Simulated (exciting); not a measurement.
Consider LaGaO3, space group Pm-3m.

```xyz
5
Lattice="3.9135 0.0000 0.0000 0.0000 3.9135 0.0000 0.0000 0.0000 3.9135" Properties=species:S:1:pos:R:3 pbc="T T T"
La    1.9567    1.9567    1.9567
Ga    0.0000    0.0000    0.0000
O     1.9567    0.0000    0.0000
O     0.0000    0.0000    1.9567
O     0.0000    1.9567    0.0000
```

Absorber: atom 1, with 12 O at 2.77 Å (cuboctahedral, site symmetry m-3m). Method: exciting, all-electron LAPW+lo, LDA, exchange and screened direct term (singlet BSE), 3×3×3 shifted k points, 34 conduction bands, |G+q| up to 3 bohr⁻¹ (2 in the exchange term), full RPA screening with nempty = 58, Lorentzian half width 1.71 eV.

**Question.** Predict the La L₃ near-edge structure at this level.

Bound core exciton? Undecided on this mesh: the first bright state (over 5 % of the brightest) lies at -0.48 eV from the Kohn–Sham onset and at -0.83 eV from the lowest bare transition of its own mesh; weaker or dark states reach down to -11.92 eV. Maxima (height): 1.0 eV (1.00).

Energy from the Kohn–Sham onset, core level to the lowest empty state found on the meshes used; Im ε in relative units:

```tsv
E (eV)	Im ε
-11.0	0.03
-10.5	0.03
-10.0	0.03
-9.5	0.03
-9.0	0.04
-8.5	0.04
-8.0	0.05
-7.5	0.05
-7.0	0.06
-6.5	0.06
-6.0	0.07
-5.5	0.08
-5.0	0.10
-4.5	0.11
-4.0	0.14
-3.5	0.16
-3.0	0.20
-2.5	0.25
-2.0	0.32
-1.5	0.42
-1.0	0.54
-0.5	0.69
0.0	0.83
0.5	0.95
1.0	1.00
1.5	0.95
2.0	0.83
2.5	0.70
3.0	0.58
3.5	0.49
4.0	0.41
4.5	0.34
5.0	0.28
5.5	0.24
6.0	0.22
6.5	0.20
7.0	0.19
7.5	0.18
8.0	0.17
8.5	0.17
9.0	0.16
9.5	0.16
10.0	0.17
10.5	0.17
11.0	0.17
11.5	0.18
12.0	0.18
12.5	0.19
13.0	0.19
13.5	0.20
14.0	0.20
14.5	0.20
15.0	0.20
15.5	0.20
16.0	0.20
16.5	0.20
17.0	0.20
17.5	0.21
18.0	0.21
18.5	0.21
19.0	0.21
19.5	0.22
20.0	0.22
20.5	0.22
21.0	0.22
```

With 27 k points the binding energies are rough, and fine structure above the first lines is partly noise of the mesh. The kernel cutoff is low for a compact core orbital, so the effect of exchange is a lower bound. The zero comes from the unshifted 4×4×4 ground-state mesh; it is exact only where the band minimum lies on that mesh. The conduction states carry no spin here, so the exchange coupling to the spinor core hole is only partly held. This core level is treated alone, with no coupling to its spin–orbit partner. The Kohn–Sham onset, 5390 eV, is no photon energy (tabulated edge of the element: 5483 eV): the scale needs a rigid shift. Bands and screening come from semilocal DFT, whose small gap overscreens. Vibrations and energy-dependent lifetimes are left out. The structure is a Materials Project entry, computed there, and may be a hypothetical form.

Wall times in the study that this comes from, which may hold more runs than are used here (exciting, LDA, LAPW, LaGaO3, 5 atoms), all on 2 MPI ranks of Arm Neoverse V2, shared host:

| run | k-mesh | empty bands | runs | wall time |
| --- | --- | --- | --- | --- |
| SCF | 4×4×4 | – | 2 | 69 to 78 s each |
| core-level BSE | 3×3×3 | 34 | 1 | 15 min |

Each time is that of one step. Some steps read the files of earlier runs, which need not all be listed here.

[Banner, clock and machine lines of the logs are left out without a mark of their own.]

[Logs are printed without paths, hosts, clocks, repeated set-up lines and the standing remarks that a program may print on its own settings, such as how far it seeks lower states.]

[Hosts, paths, dates, database ids (printed as entryN), source tags and the programs' standing remarks are cut or masked in the printed files.]
